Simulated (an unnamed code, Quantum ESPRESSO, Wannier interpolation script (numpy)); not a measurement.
# MnSb: cost and accuracy of the Hall conductivities, part 2 of 3

Aim: repeat the whole chain for MnSb with tighter settings, and see what each step buys.

unnamed code; PBE, plane waves, spinors with spin–orbit coupling; Wannier interpolation.

So far. Step 5 (Self-consistent run, the unnamed code): The run ends ferromagnetic, in the typed pattern. Step 5 (Self-consistent run, the unnamed code): Against the run before, the free energy moves by -311 meV an atom.

The database entry behind the starting cell differs from later determinations by our own check (a about 0.5 % long), so it need not match the best structure at ambient conditions.

## (7) Berry-phase sums

Level of this step: Wannier interpolation of PBE plane-wave DFT on spinors with spin-orbit coupling, norm-conserving fully relativistic potentials; rigid bands, intrinsic parts; majority spin along the axis (Wannier interpolation script (numpy)).

The script again builds its own model from the overlaps and sums it.

berry.in

```
seed = w
model = projections
fermi_energy = 12.40248
temperature = 300
threads = 8
electrons = 24
moments = 0.000 0.000 3.244  -0.000 0.000 3.244  0.000 0.000 -0.082  -0.000 -0.000 -0.082
meshes = 24 24 18  56 56 42  84 84 63
reduce_mesh = true
outer_window = 0.71 44.15
frozen_window = 0.71 15.40
subspace_iterations = 15
spread_steps = 150
start = atomic
broadening = 0.2
plane = -0.5 -0.0 -0.5  1 0 0  0 0 1
plane_points = 61
node_window = 0.2
node_mesh = 10
tight_binding_limit = true
bands_file = bands.tsv
path = 0 0 0  0.5 -0 0  0.33333333 0.33333333 0  0 0 0  0 0 0.5  0.5 -0 0.5
check_window = 1.5
```

Command:

```
python berry.py berry.in
```

Numbers of over 12 decimals in the logs are rounded to 6 here.

The log of the run:

```text
Wannier interpolation of Berry-phase quantities

 bands 170, functions 52, k-points 48 (4 4 3), neighbours 8
 states in the outer window: 126 to 133; frozen: 34 to 37
 subspace: Omega_I = 47.1274 A^2 after 15 iterations; least singular value of the projections 1.60e-01; spread descent 150 steps; share on the trial orbitals 0.9828
 total spread 59.6581 A^2
   n      centre (A)                     spread (A^2)
   1   -0.0861   -0.6945    0.2503     1.2126
   2   -0.7575    0.2025    0.1996     1.2458
   3    0.6496   -0.2617    3.1983     1.2829
   4   -0.0284   -0.7197    2.5022     1.2343
   5    0.2079    0.1930    0.5554     1.3062
   6    0.0684    0.1757    0.4944     1.2020
[...]
sums are averaged over 24 operations of the point group (12 with time reversal)
 Fermi level of the model for 24 electrons at 300 K: 12.4018 eV (-1 meV from the typed one)

 bands on the path within 1.5 eV of the Fermi level: miss against the run's own, r.m.s. 16.5 meV, largest 114 meV (1564 levels)
 model ready after 38 s

 anomalous Hall conductivity at the Fermi level (S/cm)
   mesh            T = 0: yz          zx          xy    |  T: yz          zx          xy       seconds   points summed
   24   24   18          0.0         0.0      -616.7  |         0.0         0.0      -547.1       8.6     10368
   56   56   42          0.0         0.0      -635.4  |         0.0         0.0      -800.3       7.7      9216
   84   84   63          0.0         0.0      -725.9  |         0.0         0.0      -669.9      20.8     25344
 mesh 24 24 18: spin Hall z:xy x:yz y:zx     159.5      92.3     126.3; orbital     432.6     779.7     687.1; Nernst   0.000   0.000   1.335
 mesh 56 56 42: spin Hall z:xy x:yz y:zx     227.9     101.3     133.6; orbital     449.5     767.9     689.6; Nernst   0.000   0.000   0.491
 mesh 84 84 63: spin Hall z:xy x:yz y:zx     186.1      84.3     144.7; orbital     457.5     765.6     697.8; Nernst   0.000   0.000   0.311
 without the off-diagonal position elements, mesh 56 56 42, at T:         0.0         0.0      -797.3
 largest part removed by the averaging on the shifted mesh 24 24 18 (noise of model and mesh): ahc 67, shc 18, ohc 29

 at the Fermi level, T = 300 K: states below 24.000, density of states 2.045 /eV a cell
 anomalous Nernst conductivity yz zx xy (A/(m K)):     0.000     0.000     0.311
 plasma energies xx yy zz (eV):    4.583    4.583    5.002
 spin moment of the model (muB):    0.000    0.000    6.890
 orbital moment about the atoms (muB):   0.0000   0.0000   0.0580
 spin Hall conductivity ((hbar/e) S/cm); rows current, columns field
   x         0.0        0.0        0.0
             0.0        0.0       84.3
             0.0     -144.7        0.0
   y         0.0        0.0      -84.3
             0.0        0.0        0.0
           144.7        0.0        0.0
   z         0.0      186.1        0.0
          -186.1        0.0        0.0
             0.0        0.0        0.0
 orbital (atom-centred) Hall conductivity ((hbar/e) S/cm); rows current, columns field
   x         0.0        0.0        0.0
             0.0        0.0      765.6
             0.0     -697.8        0.0
   y         0.0        0.0     -765.6
             0.0        0.0        0.0
           697.8        0.0        0.0
   z         0.0      457.5        0.0
          -457.5        0.0        0.0
             0.0        0.0        0.0
[...]
curvature map on 61 x 61 points: largest |Omega| x y z (A^2)     4831.3     2544.0    21772.3

 touching points of neighbouring bands within 0.2 eV: 13 found (11 s; the search isn't exhaustive)
    k (fractional)              lower band  E-EF (eV)  Chern number
   0.0130  -0.0019   0.1715       22       0.167 line or unresolved
  -0.4129  -0.2549  -0.0105       25      -0.124 line or unresolved
  -0.3032   0.3040   0.3948       24       0.008       +1
   0.3052  -0.3053   0.3941       24       0.005       +1
  -0.3481  -0.4011  -0.0086       24      -0.157       +1
  -0.2373  -0.3422   0.0045       24      -0.159       +1
   0.0277   0.0383  -0.1349       23       0.195       -1
  -0.3581  -0.3576  -0.0371       25      -0.090 line or unresolved
   0.2320   0.0002  -0.2713       24      -0.125       -1
   0.0001   0.2343  -0.2678       24      -0.134       -1
   0.0373   0.0327   0.1393       23       0.190       +1
   0.0000  -0.0001   0.0338       20       0.098       +1
   0.3481   0.3696   0.0337       25      -0.093 line or unresolved

 done after 102 s
```

It took 1.7 min on 8 threads of Arm Neoverse V2, shared host; peak memory 0.86 GiB.

The model follows the run's bands within 1.5 eV of the Fermi energy to 16 meV r.m.s. and 114 meV at worst, inside the 50 and 400 meV that were set as limits.

On the meshes from coarse to fine the Hall conductivity along the spin axis at 300 K reads -547, -800 and -670 S/cm. The last step changes it by about 19 %, so the sum is not converged.

On the meshes from coarse to fine the spin Hall component z:xy at 300 K reads 160, 228 and 186 (hbar/e) S/cm. The last step changes it by about 22 %, so the sum is not converged.

## (8) Self-consistent run, the unnamed code

The chain is run anew with the cutoff, the self-consistent mesh, the Wannier mesh and the top of the frozen window raised together, so their effects aren't told apart.

Starting order: parallel moments, majority spin along (0.00, 0.00, 1.00).

input.yaml

```yaml
crystal:
  lattice:
    - [4.15, 0.0, 0.0]
    - [-2.075, 3.5940054257, 0.0]
    - [0.0, 0.0, 5.78]
  atoms:
    - { symbol: Mn, position: [0.0, 0.0, 0.0], spin: 3.5, spin_axis: [0.0, 0.0, 1.0] }
    - { symbol: Mn, position: [0.0, 0.0, 0.5], spin: 3.5, spin_axis: [0.0, 0.0, 1.0] }
    - { symbol: Sb, position: [0.3333333333, 0.6666666667, 0.25] }
    - { symbol: Sb, position: [0.6666666667, 0.3333333333, 0.75] }
kpoints:
  mp_grid: { grid: [7, 7, 5] }
  band_path:
    path:
      - [0.0, 0.0, 0.0]
      - [0.5, 0.0, 0.0]
      - [0.3333333333, 0.3333333333, 0.0]
      - [0.0, 0.0, 0.0]
      - [0.0, 0.0, 0.5]
      - [0.5, 0.0, 0.5]
    npoints: 15
scf:
  occupations: { method: fermi_dirac, width: 0.05 }
  n_extra_bands: 30
  max_iter: 120
  lower_state_search: "off"
hamiltonian:
  xc: pbe
  pseudopotentials: { kind: nc_fr }
magnetization:
  noncollinear: true
  spin_orbit: true
basis:
  ecutwfc: 1310.0
output:
  write_bands: true
  eigenvalues: true
checkpoint:
  write: ck
```

Command:

```
dft run input.yaml --threads 8 --pin off --max-ram 24576MiB --backend cpu --events-out ev --progress --plain --runs-dir out
```

The log of the run:

```text
[...]
Crystal: 4 atoms, lattice volume = 86.209 Å³
Basis set: ecut = 1310 eV, 9275 PW (Γ)
Bands: 90, of which v1, the nominal top of the filled ones, is band 60 counted from 1 (59 counted from 0)
Symmetry: 12 space group operations + 12 with time reversal
[...]
k-points: 24 of 245 (time reversal used)
Projection manifold: j_resolved (fully-relativistic pseudo-atomic orbitals)
[...]
k-point 0: bands = [... 56 lower, 12.4870, 12.5591, 12.5769, 12.7649, 12.8228, 13.0968, 13.1534, 13.9311, ... 26 higher]
  k-point 1: bands = [... 56 lower, 12.0490, 12.5807, 12.5819, 12.8485, 13.3748, 13.3900, 13.4665, 13.8659, ... 26 higher]
  k-point 2: bands = [... 56 lower, 11.4736, 12.3641, 12.8448, 12.8477, 13.0477, 13.2043, 13.2097, 13.5536, ... 26 higher]
  k-point 23: bands = [... 56 lower, 10.6155, 10.9263, 11.0917, 11.1703, 12.7280, 13.0324, 13.2622, 13.2904, ... 26 higher]
[key lines of the parts left out:]
SCF converged after 13 iterations
Magnetization: |M| = 6.8705 μB,  M = (-0.0000, -0.0000, +6.8705) μB
Free energy (F): -10873.505215 eV
Fermi energy:    12.401317 eV
```

It took 1.8 min on 8 threads; peak memory 5.2 GiB; 14 min of CPU time.

This step gave:

```
Fermi energy  : 12.40 eV
magnetization : 6.871 μB
```

The run ends ferromagnetic, in the typed pattern.

Against the run before, the free energy moves by -44 meV an atom.

## (9) Overlaps and projections

The Wannier step is made anew for this run.

Trial orbitals: Mn 4s, Mn 4p, Mn 3d, Sb 5s and Sb 5p (52 spinor functions). The windows are counted from the Fermi energy of the run before: outer to 32.1 eV above it, frozen to 4.0 eV.

input.yaml, the sections that differ from step 8:

```yaml
kpoints:
  mp_grid: { grid: [7, 7, 5] }
checkpoint:
  read: ck
  post_process_only: true
output:
  wannier:
    kmesh: [5, 5, 3]
    projections:
      - { species: Mn, l: s, shell: 4 }
      - { species: Mn, l: p, shell: 4 }
      - { species: Mn, l: d, shell: 3 }
      - { species: Sb, l: s, shell: 5 }
      - { species: Sb, l: p, shell: 5 }
    seedname: w
    disentanglement:
      window: [0.71, 44.53]
      frozen_window: [0.71, 16.4]
      conv_tol: 1.0e-07
      mix: 1.0
    minimise: true
    stability_check: false
    conv_tol: 1.0e-05
    max_iter: 1500
    write_tb: true
    ahc: { kmesh: [15, 15, 9], sigma_tolerance_s_per_cm: 10.0 }
# crystal, scf, hamiltonian, magnetization, basis: as in step 8
```

The log of the run:

```text
Mn: the file doesn't list 4p, so it is added from the neutral free atom
[...]
Crystal: 4 atoms, lattice volume = 86.209 Å³
Basis set: ecut = 1310 eV, 9275 PW (Γ)
Bands: 90, of which v1, the nominal top of the filled ones, is band 60 counted from 1 (59 counted from 0)
Symmetry: 12 space group operations + 12 with time reversal
[...]
k-points: 24 of 245 (time reversal used)
[...]
k-point 0: bands = [... 56 lower, 12.4870, 12.5591, 12.5769, 12.7649, 12.8228, 13.0968, 13.1534, 13.9311, ... 26 higher]
  k-point 1: bands = [... 56 lower, 12.0490, 12.5807, 12.5819, 12.8485, 13.3748, 13.3900, 13.4665, 13.8659, ... 26 higher]
  k-point 2: bands = [... 56 lower, 11.4736, 12.3641, 12.8448, 12.8477, 13.0477, 13.2043, 13.2097, 13.5536, ... 26 higher]
  k-point 23: bands = [... 56 lower, 10.6155, 10.9263, 11.0917, 11.1703, 12.7280, 13.0324, 13.2622, 13.2904, ... 26 higher]
[...]
[key lines of the parts left out:]
Magnetization: |M| = 6.8705 μB,  M = (+0.0000, -0.0000, +6.8705) μB
Free energy (F): -10873.505215 eV
Fermi energy:    12.401317 eV
```

Wall time 4.1 min (8 threads); peak memory 6.6 GiB.

This step gave:

```yaml
gauge_invariant_spread: 51.80 Å²
total_spread: 63.91 Å²
line_searches_of_the_spread: 516
subspace_iterations: 101
```

The run warns that some states missed the solver's threshold; the test on the path below shows whether that reached the model.

## (10) Sums over the zone

The script again builds its own model from the overlaps and sums it.

berry.in

```
seed = w
model = projections
fermi_energy = 12.40132
temperature = 300
threads = 8
electrons = 24
moments = 0.000 0.000 3.256  -0.000 -0.000 3.256  0.000 0.000 -0.078  -0.000 -0.000 -0.078
meshes = 30 30 18  60 60 36  90 90 54
reduce_mesh = true
outer_window = 0.71 44.14
frozen_window = 0.71 16.40
subspace_iterations = 15
spread_steps = 150
start = atomic
l_leaves_out = 3 4  # p shells of the metals
broadening = 0.1
plane = -0.5 -0.5 -0.0  1 0 0  0 1 0
plane_points = 61
node_window = 0.2
node_mesh = 10
tight_binding_limit = true
bands_file = bands.tsv
path = 0 0 0  0.5 -0 0  0.33333333 0.33333333 0  0 0 0  0 0 0.5  0.5 -0 0.5
check_window = 1.5
```

Command:

```
python berry.py berry.in
```

The log of the run:

```text
Wannier interpolation of Berry-phase quantities

 bands 170, functions 52, k-points 75 (5 5 3), neighbours 8
 states in the outer window: 126 to 133; frozen: 36 to 38
 subspace: Omega_I = 52.2350 A^2 after 15 iterations; least singular value of the projections 1.59e-01; spread descent 150 steps; share on the trial orbitals 0.9837
 total spread 66.1802 A^2
   n      centre (A)                     spread (A^2)
   1   -0.6676   -0.1949   -0.2815     1.5023
   2   -0.0651    0.7280   -0.3435     1.3124
   3    0.5756   -0.4906    3.0795     1.5366
   4   -0.0578   -0.7959    2.5958     1.3362
   5   -0.1693    0.2467    0.6034     1.5864
   6   -0.4725    0.3266    0.5100     1.3633
[...]
sums are averaged over 24 operations of the point group (12 with time reversal)
 Fermi level of the model for 24 electrons at 300 K: 12.3965 eV (-5 meV from the typed one)

 bands on the path within 1.5 eV of the Fermi level: miss against the run's own, r.m.s. 15.2 meV, largest 91 meV (1571 levels)
 model ready after 57 s

 anomalous Hall conductivity at the Fermi level (S/cm)
   mesh            T = 0: yz          zx          xy    |  T: yz          zx          xy       seconds   points summed
   30   30   18          0.0         0.0      -588.8  |         0.0         0.0      -565.1      13.6     16200
   60   60   36          0.0         0.0      -689.3  |         0.0         0.0      -739.8       8.7      9975
   90   90   54          0.0         0.0      -529.2  |         0.0         0.0      -605.4      23.3     27750
 mesh 30 30 18: spin Hall z:xy x:yz y:zx     153.1      74.1     148.8; orbital     374.9     883.4    1059.3; Nernst   0.000   0.000   0.487
 mesh 60 60 36: spin Hall z:xy x:yz y:zx     165.4      25.8     136.9; orbital     383.7     873.6    1046.4; Nernst   0.000   0.000  -0.078
 mesh 90 90 54: spin Hall z:xy x:yz y:zx     161.0      96.6     145.0; orbital     376.8     896.0    1053.0; Nernst   0.000   0.000   0.717
 without the off-diagonal position elements, mesh 60 60 36, at T:         0.0         0.0      -734.8
 largest part removed by the averaging on the shifted mesh 30 30 18 (noise of model and mesh): ahc 8, shc 27, ohc 44

 at the Fermi level, T = 300 K: states below 24.000, density of states 1.992 /eV a cell
 anomalous Nernst conductivity yz zx xy (A/(m K)):     0.000     0.000     0.717
 plasma energies xx yy zz (eV):    4.582    4.582    4.993
 spin moment of the model (muB):    0.000    0.000    6.894
 orbital moment about the atoms (muB):   0.0000   0.0000   0.0591
 spin Hall conductivity ((hbar/e) S/cm); rows current, columns field
   x         0.0        0.0        0.0
             0.0        0.0       96.6
             0.0     -145.0        0.0
   y         0.0        0.0      -96.6
             0.0        0.0        0.0
           145.0        0.0        0.0
   z         0.0      161.0        0.0
          -161.0        0.0        0.0
             0.0        0.0        0.0
 orbital (atom-centred) Hall conductivity ((hbar/e) S/cm); rows current, columns field
   x         0.0        0.0        0.0
             0.0        0.0      896.0
             0.0    -1053.0        0.0
   y         0.0        0.0     -896.0
             0.0        0.0        0.0
          1053.0        0.0        0.0
   z         0.0      376.8        0.0
          -376.8        0.0        0.0
             0.0        0.0        0.0
[...]
curvature map on 61 x 61 points: largest |Omega| x y z (A^2)     2380.5     1338.5       83.2

 touching points of neighbouring bands within 0.2 eV: 12 found (12 s; the search isn't exhaustive)
    k (fractional)              lower band  E-EF (eV)  Chern number
   0.4203   0.3525  -0.0013       24      -0.170 line or unresolved
   0.2311   0.4150   0.0013       24      -0.163 line or unresolved
  -0.3736  -0.3834   0.0017       24      -0.156       -1
  -0.2375  -0.3526   0.0007       24      -0.154 line or unresolved
  -0.3069   0.3064  -0.4017       24       0.029 line or unresolved
  -0.3825  -0.3670  -0.0015       25      -0.127 line or unresolved
   0.0002   0.0005   0.0111       20       0.090 line or unresolved
   0.2328   0.3512  -0.0003       24      -0.162 line or unresolved
  -0.3684  -0.2558   0.0017       25      -0.122 line or unresolved
  -0.2544  -0.3678   0.0012       25      -0.124 line or unresolved
   0.2373   0.4063   0.0012       24      -0.153 line or unresolved
   0.3706   0.2548   0.0021       25      -0.123 line or unresolved

 done after 133 s
```

Run time: 2.2 min. Hardware: 8 threads; peak memory 1.3 GiB.

The model follows the run's bands within 1.5 eV of the Fermi energy to 15 meV r.m.s. and 91 meV at worst, inside the 50 and 400 meV that were set as limits.

On the meshes from coarse to fine the Hall conductivity along the spin axis at 300 K reads -565, -740 and -605 S/cm. The last step changes it by about 22 %, so the sum is not converged.

On the meshes from coarse to fine the spin Hall component z:xy at 300 K reads 153, 165 and 161 (hbar/e) S/cm. The last step changes it by about 3 %, so at the Fermi energy the sum has settled for this model.

(Continued in part 3 of 3.)

[Logs and program files are shortened in this print: banners, set-up blocks, solver, clock and traceback lines can be left out without a mark of their own.]

[Logs are printed without paths, hosts, clocks, repeated set-up lines and the standing remarks that a program may print on its own settings, such as how far it seeks lower states.]

[Hosts, paths, dates, database ids (printed as entryN), source tags and the programs' standing remarks are cut or masked in the printed files.]

[Where a cell is said to come from a database of computed structures, the database is the Materials Project.]

[Lattice constants of own cells that a recipe calls measured were typed without a cited source.]

[This study's Quantum ESPRESSO runs used version 7.5.]
